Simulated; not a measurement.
## YbSi2 (P6/mmm): heat capacity C_V against temperature, fitted and tested on a withheld row

System: YbSi2 (P6/mmm), 1 Yb and 2 Si in the cell. Cell as run: a = 4.002, b = 4.002, c = 3.811 Å, angles 90.0, 90.0, 120.0°, 3 atoms. From the study “YbSi2 (P6/mmm): phonons and vibrational spectra”.

Method: DFT PBEsol, scalar-relativistic, plane waves, PAW. Settings shared by all rows: cutoff 420 eV, 12×12×12 k-mesh, 3×3×4 q-mesh, Methfessel-Paxton occupations, smearing width 0.2 eV. The program's warnings: eigensolver not converged and phonon interpolation lacks quadrupole term. The phonon runs are without spin polarisation, although Yb often carries a moment. The 4f shell is treated without a U, so valence and screening may be off. Spin-orbit coupling is left out, which can matter for the heavy elements here. A phonon run warned that its eigensolver left some bands unconverged in a pass. These are harmonic frequencies at zero temperature: anharmonic shifts, linewidths and thermal expansion are left out.

Harmonic thermodynamic functions per atom, from the density of states. Interpolated from a 3×3×4 q mesh.

Results; the value marked ? is withheld:

| temperature (K) | heat capacity C_V (J/mol-atom/K) |
| --- | --- |
| 0 | 0.00 |
| 50 | 6.17 |
| 100 | 13.22 |
| 200 | 19.70 |
| 300 | 22.19 |
| 400 | 23.28 |
| 500 | ? |
| 600 | 24.17 |
| 700 | 24.37 |
| 800 | 24.50 |
| 900 | 24.59 |
| 1000 | 24.66 |

**Question.** What heat capacity C_V should the row at temperature = 500 K hold? Fit a suitable law to the other rows.

**Law.** At high temperature the harmonic heat capacity approaches 3R as C_V = 3R (1 − Θ²/20T² + b/T⁴), a parabola in 1/T², with Θ the second-moment Debye temperature. Only rows above 0.85 × 3R are used. In symbols, C_V = c0 + c1 w + c2 w², w = 10⁴/T², with heat capacity C_V in J/mol-atom/K.

**Fit.** Least squares on 7 rows gives c0 = 24.9444, c1 = -28.9668 and c2 = 37.5858.

| temperature (K) | w | computed | fit | computed − fit |
| --- | --- | --- | --- | --- |
| 300 | 0.11111 | 22.19 | 22.190 | 0.000 |
| 400 | 0.0625 | 23.28 | 23.281 | -0.001 |
| 600 | 0.027778 | 24.17 | 24.169 | 0.001 |
| 700 | 0.020408 | 24.37 | 24.369 | 0.001 |
| 800 | 0.015625 | 24.50 | 24.501 | -0.001 |
| 900 | 0.012346 | 24.59 | 24.593 | -0.003 |
| 1000 | 0.01 | 24.66 | 24.658 | 0.002 |

The intercept, 24.94, stands against 3R = 24.94 J/(mol K). From the linear term, Θ = √(−20 × 10⁴ c1 / c0) = 482 K.

**Prediction.** At temperature = 500 K, w = 0.04, so the law predicts 23.846 J/mol-atom/K. The computed value is 23.85 J/mol-atom/K, within one unit of its last digit of the prediction. The row lies between fitted rows, so this is an interpolation. The miss is of the size of the rounding of the printed values.

Measured cost: 3.4 min on 8 threads of Intel Xeon Platinum 8488C (Sapphire Rapids), shared host (DFPT phonons, PBEsol, YbSi2, 3 atoms, k-mesh 12×12×12, cutoff 420 eV, q-mesh 3×3×4).

[Hosts, paths, dates, database ids (printed as entryN), source tags and the programs' standing remarks are cut or masked in the printed files.]
